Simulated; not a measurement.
# Optical spectrum of LaSb, level by level

Settings are changed, step by step, from a base run on LaSb.

Main program and level: unnamed code; DFT, PBE, plane-wave PAW, default files, scalar-relativistic, independent-particle optical response without local fields.

## Step 1: The starting structure

Symmetry: Fm-3m, No. 225, cubic system. The conventional cell has a = 6.490 Å, b = 6.490 Å, c = 6.490 Å, α = 90.00°, β = 90.00°, γ = 90.00°. Nearest to La lie 6 Sb at 3.25 Å. Nearest to Sb lie 6 La at 3.25 Å. Farther neighbours are not listed.

## Step 2: Spectrum

With the density converged, the vertical transitions are summed over the zone.

input.yaml

```yaml
crystal:
  lattice:
    - [0.0, 3.245, 3.245]
    - [3.245, 0.0, 3.245]
    - [3.245, 3.245, 0.0]
  atoms:
    - { symbol: La, position: [0.0, 0.0, 0.0] }
    - { symbol: Sb, position: [0.5, 0.5, 0.5] }
kpoints:
  mp_grid: { grid: [8, 8, 8] }
scf:
  occupations: { method: fermi_dirac, width: 0.1 }
hamiltonian:
  xc: pbe
  pseudopotentials: { kind: paw }
output:
  optics:
    e_range: [0, 30]
    de: 0.05
    sigma: 0.2
    drude_damping: 0.1
    nscf_kmesh: { grid: [11, 11, 11] }
    bands: auto
```

Run with:

```console
$ dft run input.yaml --threads 2 --pin off --max-ram 5120MiB --backend cpu --events-out ev --progress --plain --runs-dir out
```

Numbers of over 12 decimals in the logs are rounded to 6 here.

The log of the run:

```text
[...]
Crystal: 2 atoms, lattice volume = 68.340 Å³
Basis set: ecut = 420 eV, 1363 PW (Γ)
Bands: 17, of which v1, the nominal top of the filled ones, is band 13 counted from 1 (12 counted from 0)
[...]
Space group: Fm-3m (ITA 225), of the structure as read, at distance tolerance 4.1e-5 Å
k-points: 29 of 512
[...]
preconditioner: auto → none  [insulator: Δε(μ)=0.288 eV  Ē_g=10.631 eV  σ=0.100 eV  W_gap=0.60  n_scr=14 (ndim 8)  ℏωp=16.8 eV  f_vac=0.000  D(μ)=0.28/eV (n_scr^D=0)  ε∞_Penn≈3.5]
[...]
SCF 1 converged in 9 iterations: F = -12737.131918 eV  dr2 = 1.25e-12
[...]
SCF converged after 9 iterations
Free energy (F): -12737.131918 eV
[...]
Fermi energy:    9.661851 eV
[...]
(head of the table of spectra)
# intraband_term = drude
# n_periodic_directions = 3
# eps1_interband_at_0(xx yy zz xy xz yz) = 37.369933 37.369933 37.369933 -0.000000 0.000000 0.000000
# eps1_interband_at_0_completed(xx yy zz) = 37.390880 37.390880 37.390880
# k_sum = mesh_cells
# eps2_relative_error = 0.0003
# drude_weight_relative_error = 0.0013
# eps1_interband_at_0_relative_error = 0.0037
# f_sum_interband_n_eff(xx yy zz) = 23.770607 23.770607 23.770607
# f_sum_interband_n_eff_momentum_only(xx yy zz) = 15.759167 15.759167 15.759167
# fermi_ev = 9.689398
# fermi_mp_grid = 11 11 11
# fermi_mp_shift = 0 0 0
# occupation_method = fermi_dirac
# smearing_width_ev = 1e-1
# drude_damping_ev = 1e-1
# drude_plasma_energy_squared_ev2(xx yy zz xy xz yz) = 2.943798 2.943798 2.943798 0.000000 -0.000000 0.000000
# drude_plasma_energy_ev(xx yy zz) = 1.715750 1.715750 1.715750
# f_sum_intraband_n_eff(xx yy zz) = 0.145904 0.145904 0.145904
# f_sum_n_eff(xx yy zz) = 23.916511 23.916511 23.916511 of n_electrons = 26.000000
```

The job ended after 1.8 min (2 threads of Intel Xeon 6975P-C (Granite Rapids), shared host; peak memory 1.3 GiB).

This step gave:

- main peak of the optical conductivity above 1 eV, first axis: 20.23 eV
- centre of weight of the strongest loss peak in the window: 22.58 eV
- Drude plasma energy, first axis: 1.716 eV
- bands summed: 66
- spectra valid up to: 32.81 eV
- program's estimate of the k-sum error in Im epsilon: 0.03 %
- electrons in the f-sum: 23.92

The Im ε, any direction has structure finer than the step of the table below, so its rows give means over 1 eV, whole bins alone (the curve runs from 0.3 to 30 eV). Peaks (eV: height): 3.2: 13.2, 4.7: 11.5, 20.2: 2.93.

Im ε, any direction against photon energy; means over each step:

photon energy (eV), Im ε, any direction and a bar:
```
        1       14.4 ##############################
        2       11.2 #######################
        3       12.5 ##########################
        4        9.6 ####################
        5       10.5 ######################
        6        5.9 ############
        7        3.8 ########
        8        1.3 ###
        9        1.1 ##
       10        1.5 ###
       11        1.3 ###
       12        0.8 #
       13        0.5 #
       14        0.2 
       15        0.2 
       16        0.2 
       17        0.7 #
       18        1.1 ##
       19        1.5 ###
       20        2.6 #####
       21        1.2 ##
       22        0.5 #
       23        0.3 
       24        0.3 
       25        0.4 #
       26        0.3 
       27        0.1 
       28        0.2 
       29        0.1
```

## Step 3: Bands of the ground state alone

Transitions reach only as high as the empty bands summed, and the bands left out also lower the static response.

Edit input.yaml of step 2 so:

```diff
@@ -12,2 +12,3 @@
   occupations: { method: fermi_dirac, width: 0.1 }
+  n_extra_bands: 10
 hamiltonian:
@@ -22,2 +23,2 @@
     nscf_kmesh: { grid: [11, 11, 11] }
-    bands: auto
+    bands: scf
```

The log of the run:

```text
[...]
Crystal: 2 atoms, lattice volume = 68.340 Å³
Basis set: ecut = 420 eV, 1363 PW (Γ)
Bands: 23, of which v1, the nominal top of the filled ones, is band 13 counted from 1 (12 counted from 0)
[...]
k-points: 29 of 512
[...]
SCF 1 converged in 8 iterations: F = -12737.131918 eV  dr2 = 9.18e-12
[...]
SCF converged after 8 iterations
Free energy (F): -12737.131918 eV
[...]
Fermi energy:    9.661851 eV
[...]
(head of the table of spectra)
# intraband_term = drude
# n_periodic_directions = 3
[...]
# k_sum = mesh_cells
# eps2_relative_error = 0.0037
# drude_weight_relative_error = 0.0222
# eps1_interband_at_0_relative_error = 0.0224
# f_sum_interband_n_eff(xx yy zz) = 8.656162 8.656162 8.656162
# f_sum_interband_n_eff_momentum_only(xx yy zz) = 8.629796 8.629796 8.629796
# fermi_ev = 9.689306
# fermi_mp_grid = 11 11 11
# fermi_mp_shift = 0 0 0
# occupation_method = fermi_dirac
# smearing_width_ev = 1e-1
# drude_damping_ev = 1e-1
[...]
# drude_plasma_energy_ev(xx yy zz) = 1.717512 1.717512 1.717512
# f_sum_intraband_n_eff(xx yy zz) = 0.146204 0.146204 0.146204
# f_sum_n_eff(xx yy zz) = 8.802366 8.802366 8.802366 of n_electrons = 26.000000
# n_bands = 23
```

Wall time 43 s (2 threads); peak memory 0.74 GiB; 85 s of CPU time.

Read-outs, printed or worked out from the files:

| Item | Value |
| --- | --- |
| Drude plasma energy, first axis | 1.718 eV |
| bands summed | 23 |
| spectra valid up to | 2.298 eV |
| program's estimate of the k-sum error in Im epsilon | 0.37 % |
| electrons in the f-sum | 8.802 |

The runs together. The Im ε by photon energy; read off at these points:

```csv
photon energy (eV),base run,bands of the ground state alone
1.0,15.0,15.1
2.0,10.7,10.8
3.0,12.8,-
3.2,13.2,-
4.0,8.68,-
4.6,11.5,-
5.0,10.7,-
6.0,5.64,-
6.2,6.49,-
7.0,3.40,-
8.0,1.35,-
9.0,0.876,-
10.0,1.44,-
11.0,1.47,-
12.0,0.661,-
13.0,0.561,-
14.0,0.178,-
15.0,0.165,-
16.0,0.142,-
17.0,0.654,-
18.0,1.20,-
19.0,1.41,-
20.0,2.64,-
20.2,2.93,-
21.0,1.01,-
22.0,0.403,-
23.0,0.331,-
24.0,0.208,-
25.0,0.441,-
26.0,0.284,-
27.0,0.128,-
28.0,0.162,-
29.0,0.102,-
30.0,0.115,-
```

The Drude plasma energy along the first axis stays at 1.72 eV, in 40 % of the base run's time.

## Step 4: Spin-orbit coupling

Does spin-orbit coupling matter here? It needs spinor wave functions, so it costs several times more.

This step: DFT, PBE, plane-wave PAW, default files, with spin-orbit coupling, independent-particle optical response without local fields.

input.yaml, the sections that differ from step 3:

```yaml
scf:
  occupations: { method: fermi_dirac, width: 0.1 }
hamiltonian:
  xc: pbe
  pseudopotentials: { kind: paw_fr }
magnetization:
  noncollinear: true
  spin_orbit: true
output:
  optics:
    e_range: [0, 15]
    de: 0.05
    sigma: 0.2
    drude_damping: 0.1
    nscf_kmesh: { grid: [11, 11, 11] }
    bands: { spectra_wanted_up_to: 15 }
# crystal, kpoints: as in step 3
```

The log of the run:

```text
[...]
Crystal: 2 atoms, lattice volume = 68.340 Å³
Basis set: ecut = 420 eV, 1363 PW (Γ)
Bands: 34, of which v1, the nominal top of the filled ones, is band 26 counted from 1 (25 counted from 0)
[...]
k-points: 29 of 512
[...]
SCF 1 converged in 11 iterations: F = -12744.873097 eV  dr2 = 4.92e-12
[...]
SCF converged after 11 iterations
Magnetization: |M| = 0.0000 μB,  M = (+0.0000, +0.0000, +0.0000) μB
[...]
Free energy (F): -12744.873097 eV
[...]
Fermi energy:    9.714717 eV
[...]
(head of the table of spectra)
# intraband_term = drude
# n_periodic_directions = 3
[...]
# eps1_interband_at_0_completed(xx yy zz) = 38.561109 38.561109 38.561109
# k_sum = mesh_cells
# eps2_relative_error = 0.0018
# drude_weight_relative_error = 0.0126
# eps1_interband_at_0_relative_error = 0.0089
# f_sum_interband_n_eff(xx yy zz) = 18.369040 18.369040 18.369040
# f_sum_interband_n_eff_momentum_only(xx yy zz) = 14.605979 14.605979 14.605979
# fermi_ev = 9.737778
# fermi_mp_grid = 11 11 11
# fermi_mp_shift = 0 0 0
# occupation_method = fermi_dirac
# smearing_width_ev = 1e-1
# drude_damping_ev = 1e-1
[...]
# drude_plasma_energy_ev(xx yy zz) = 1.728440 1.728440 1.728440
# f_sum_intraband_n_eff(xx yy zz) = 0.148070 0.148070 0.148070
# f_sum_n_eff(xx yy zz) = 18.517110 18.517110 18.517110 of n_electrons = 26.000000
```

Run time: 6.6 min. Hardware: 2 threads; peak memory 2.3 GiB; 9.8 min of CPU time.

Numbers from this step:

```
main peak of the optical conductivity above 1 eV, first axis : 5.016 eV
Drude plasma energy, first axis                              : 1.728 eV
bands summed                                                 : 88
spectra valid up to                                          : 20.91 eV
program's estimate of the k-sum error in Im epsilon          : 0.18 %
electrons in the f-sum                                       : 18.52
```

The runs together. Im ε against photon energy; read off at these points:

```csv
photon energy (eV),base run,spin-orbit coupling
1.0,15.0,14.5
2.0,10.7,10.7
3.0,12.8,12.7
3.2,13.2,12.5
4.0,8.68,8.84
4.6,11.5,11.1
5.0,10.7,10.7
6.0,5.64,5.49
6.2,6.49,6.45
7.0,3.40,3.51
8.0,1.35,1.35
9.0,0.876,0.914
10.0,1.44,1.48
11.0,1.47,1.41
12.0,0.661,0.677
13.0,0.561,0.536
14.0,0.178,0.199
15.0,0.165,0.180
16.0,0.142,-
17.0,0.654,-
18.0,1.20,-
19.0,1.41,-
20.0,2.64,-
20.2,2.93,-
21.0,1.01,-
22.0,0.403,-
23.0,0.331,-
24.0,0.208,-
25.0,0.441,-
26.0,0.284,-
27.0,0.128,-
28.0,0.162,-
29.0,0.102,-
30.0,0.115,-
```

The Drude plasma energy along the first axis goes from 1.72 to 1.73 eV, at 3.7 times the base run's time.

## Step 5: Settings drawn wide

A setting or two is moved away from the usual value to see whether the spectrum cares.

This step: DFT, PBE, plane-wave PAW, default files, scalar-relativistic, independent-particle optical response without local fields.

input.yaml, the sections that differ from step 4:

```yaml
kpoints:
  mp_grid: { grid: [10, 10, 10] }
hamiltonian:
  xc: pbe
  pseudopotentials: { kind: paw }
  dispersion: d4
output:
  optics:
    e_range: [0, 30]
    de: 0.05
    sigma: 0.2
    drude_damping: 0.1
    nscf_kmesh: { grid: [11, 11, 11] }
    bands: auto
# crystal, scf: as in step 4
# magnetization: removed
```

The log of the run:

```text
[...]
Crystal: 2 atoms, lattice volume = 68.340 Å³
Basis set: ecut = 420 eV, 1363 PW (Γ)
Bands: 17, of which v1, the nominal top of the filled ones, is band 13 counted from 1 (12 counted from 0)
[...]
k-points: 47 of 1000
[...]
SCF 1 converged in 10 iterations: F = -12737.927482 eV  dr2 = 1.18e-13
[...]
SCF converged after 10 iterations
Free energy (F): -12737.927482 eV
[...]
Fermi energy:    9.680533 eV
[...]
(head of the table of spectra)
# intraband_term = drude
# n_periodic_directions = 3
[...]
# eps1_interband_at_0_completed(xx yy zz) = 37.395711 37.395711 37.395711
# k_sum = mesh_cells
# eps2_relative_error = 0.0003
# drude_weight_relative_error = 0.0013
# eps1_interband_at_0_relative_error = 0.0037
# f_sum_interband_n_eff(xx yy zz) = 23.770539 23.770539 23.770539
# f_sum_interband_n_eff_momentum_only(xx yy zz) = 15.759061 15.759061 15.759061
# fermi_ev = 9.689483
# fermi_mp_grid = 11 11 11
# fermi_mp_shift = 0 0 0
# occupation_method = fermi_dirac
# smearing_width_ev = 1e-1
# drude_damping_ev = 1e-1
[...]
# drude_plasma_energy_ev(xx yy zz) = 1.715962 1.715962 1.715962
# f_sum_intraband_n_eff(xx yy zz) = 0.145940 0.145940 0.145940
# f_sum_n_eff(xx yy zz) = 23.916479 23.916479 23.916479 of n_electrons = 26.000000
```

Run time: 81 s. Hardware: 2 threads; peak memory 1.3 GiB.

Read-outs, printed or worked out from the files:

* main peak of the optical conductivity above 1 eV, first axis: 20.23 eV
* Drude plasma energy, first axis: 1.716 eV
* bands summed: 66
* spectra valid up to: 32.81 eV
* program's estimate of the k-sum error in Im epsilon: 0.03 %
* electrons in the f-sum: 23.92

The Im ε has structure finer than the step of the table below, so its rows give means over 1 eV, whole bins alone (the curve runs from 0.3 to 30 eV). Peaks (eV: height): base run 3.2: 13.2, 4.7: 11.5, 20.2: 2.93; settings drawn wide 3.2: 13.2, 4.7: 11.5, 20.2: 2.93.

The runs together. Im ε against photon energy; means over each step:

```csv
photon energy (eV),base run,settings drawn wide
1,14.4,14.4
2,11.2,11.2
3,12.5,12.5
4,9.63,9.63
5,10.5,10.5
6,5.94,5.94
7,3.81,3.81
8,1.34,1.34
9,1.06,1.06
10,1.52,1.52
11,1.33,1.33
12,0.763,0.763
13,0.532,0.532
14,0.228,0.228
15,0.174,0.174
16,0.174,0.174
17,0.658,0.658
18,1.15,1.15
19,1.51,1.51
20,2.63,2.63
21,1.15,1.15
22,0.456,0.456
23,0.319,0.319
24,0.282,0.282
25,0.434,0.434
26,0.278,0.278
27,0.145,0.145
28,0.166,0.166
29,0.121,0.121
```

The conductivity's main peak above 1 eV stays at 20.2 eV, the Drude plasma energy along the first axis stays at 1.72 eV and the centre of weight of the strongest loss peak stays at 22.6 eV, in 76 % of the base run's time.

## Step 6: Settings drawn wide

A run with unusual but legal settings.

input.yaml, the sections that differ from step 5:

```yaml
kpoints:
  mp_grid: { grid: [8, 8, 8] }
scf:
  occupations: { method: fermi_dirac, width: 0.1 }
  algorithm: density_mixing
hamiltonian:
  xc: pbe
  pseudopotentials: { kind: paw }
  hubbard: { sites: [{ species: La, l: f, u_eff: 1.0 }], double_counting: amf }
# crystal, output: as in step 5
```

The log of the run:

```text
[...]
Crystal: 2 atoms, lattice volume = 68.340 Å³
Basis set: ecut = 420 eV, 1363 PW (Γ)
Bands: 17, of which v1, the nominal top of the filled ones, is band 13 counted from 1 (12 counted from 0)
[...]
k-points: 29 of 512
[...]
SCF 1 converged in 10 iterations: F = -12737.132215 eV  dr2 = 6.10e-13
[...]
SCF converged after 10 iterations
Free energy (F): -12737.132215 eV
[...]
Fermi energy:    9.661377 eV
[...]
(head of the table of spectra)
# intraband_term = drude
# n_periodic_directions = 3
[...]
# eps1_interband_at_0_completed(xx yy zz) = 37.371200 37.371200 37.371200
# k_sum = mesh_cells
# eps2_relative_error = 0.0003
# drude_weight_relative_error = 0.0013
# eps1_interband_at_0_relative_error = 0.0037
# f_sum_interband_n_eff(xx yy zz) = 23.771015 23.771015 23.771015
# f_sum_interband_n_eff_momentum_only(xx yy zz) = 15.759448 15.759448 15.759448
# fermi_ev = 9.688948
# fermi_mp_grid = 11 11 11
# fermi_mp_shift = 0 0 0
# occupation_method = fermi_dirac
# smearing_width_ev = 1e-1
# drude_damping_ev = 1e-1
[...]
# drude_plasma_energy_ev(xx yy zz) = 1.712782 1.712782 1.712782
# f_sum_intraband_n_eff(xx yy zz) = 0.145400 0.145400 0.145400
# f_sum_n_eff(xx yy zz) = 23.916414 23.916414 23.916414 of n_electrons = 26.000000
```

Run time: 84 s. Hardware: 2 threads; peak memory 1.4 GiB; 2.7 min of CPU time.

Numbers from this step:

- Drude plasma energy, first axis: 1.713 eV

The Im ε has structure finer than the step of the table below, so its rows give means over 1 eV, whole bins alone (the curve runs from 0.3 to 30 eV). Peaks (eV: height): base run 3.2: 13.2, 4.7: 11.5, 20.2: 2.93; settings drawn wide 3.2: 13.2, 4.7: 11.5, 20.2: 2.93.

The runs together. The Im ε by photon energy; means over each step:

```csv
photon energy (eV),base run,settings drawn wide
1,14.4,14.4
2,11.2,11.2
3,12.5,12.5
4,9.63,9.64
5,10.5,10.5
6,5.94,5.95
7,3.81,3.81
8,1.34,1.34
9,1.06,1.06
10,1.52,1.52
11,1.33,1.33
12,0.763,0.763
13,0.532,0.532
14,0.228,0.228
15,0.174,0.174
16,0.174,0.174
17,0.658,0.659
18,1.15,1.15
19,1.51,1.50
20,2.63,2.63
21,1.15,1.15
22,0.456,0.456
23,0.319,0.319
24,0.282,0.282
25,0.434,0.434
26,0.278,0.278
27,0.145,0.145
28,0.166,0.166
29,0.121,0.121
```

The conductivity's main peak above 1 eV stays at 20.2 eV, the Drude plasma energy along the first axis hardly moves (1.716 to 1.713 eV) and the centre of weight of the strongest loss peak stays at 22.6 eV, in 79 % of the base run's time.

## Step 7: Runs side by side

Times are for 2 threads of Intel Xeon 6975P-C (Granite Rapids), shared host. The runs compared:

```csv
no.,run,"Drude plasma energy, first axis (eV)",time,memory (GiB)
1,spectrum,1.716,1.8 min,1.3
2,bands of the ground state alone,1.718,43 s,0.74
3,spin-orbit coupling,1.728,6.6 min,2.3
4,settings drawn wide,1.716,81 s,1.3
5,settings drawn wide,1.713,84 s,1.4
```

## Step 8: Summary of results

```json
{"main peak of the optical conductivity above 1 eV, first axis": "20.2 eV", "Drude plasma energy, first axis": "1.72 eV", "centre of weight of the strongest loss peak in the window, first axis": "22.6 eV"}
```

**Reading.** The Drude plasma energy along the first axis changes by under 1 % in “spin-orbit coupling”, “settings drawn wide”, “bands of the ground state alone” and “settings drawn wide”. Along x the bare Drude plasma energy is 1.7 eV; Re ε first rises through zero at 0.32 eV, far lower, because interband transitions screen the carriers. Im ε is 20 there, so the loss peak at that energy is weak. In the base run ε includes the program's bounded estimate of what the bands above those summed add. The carriers' damping of 0.1 eV is typed, not computed; at 0.8 eV the carriers give 4 % of Im ε along the first axis; the rest comes from the sum over bands, which at low energy also holds close bands and the noise of the mesh. Spin-orbit coupling is left out of the base run although heavy atoms are present. The Fermi-Dirac width of 0.1 eV acts as an electron temperature of 1200 K in the carriers' term.

[Logs are printed without paths, hosts, clocks, repeated set-up lines and the standing remarks that a program may print on its own settings, such as how far it seeks lower states.]

[Hosts, paths, dates, database ids (printed as entryN), source tags and the programs' standing remarks are cut or masked in the printed files.]
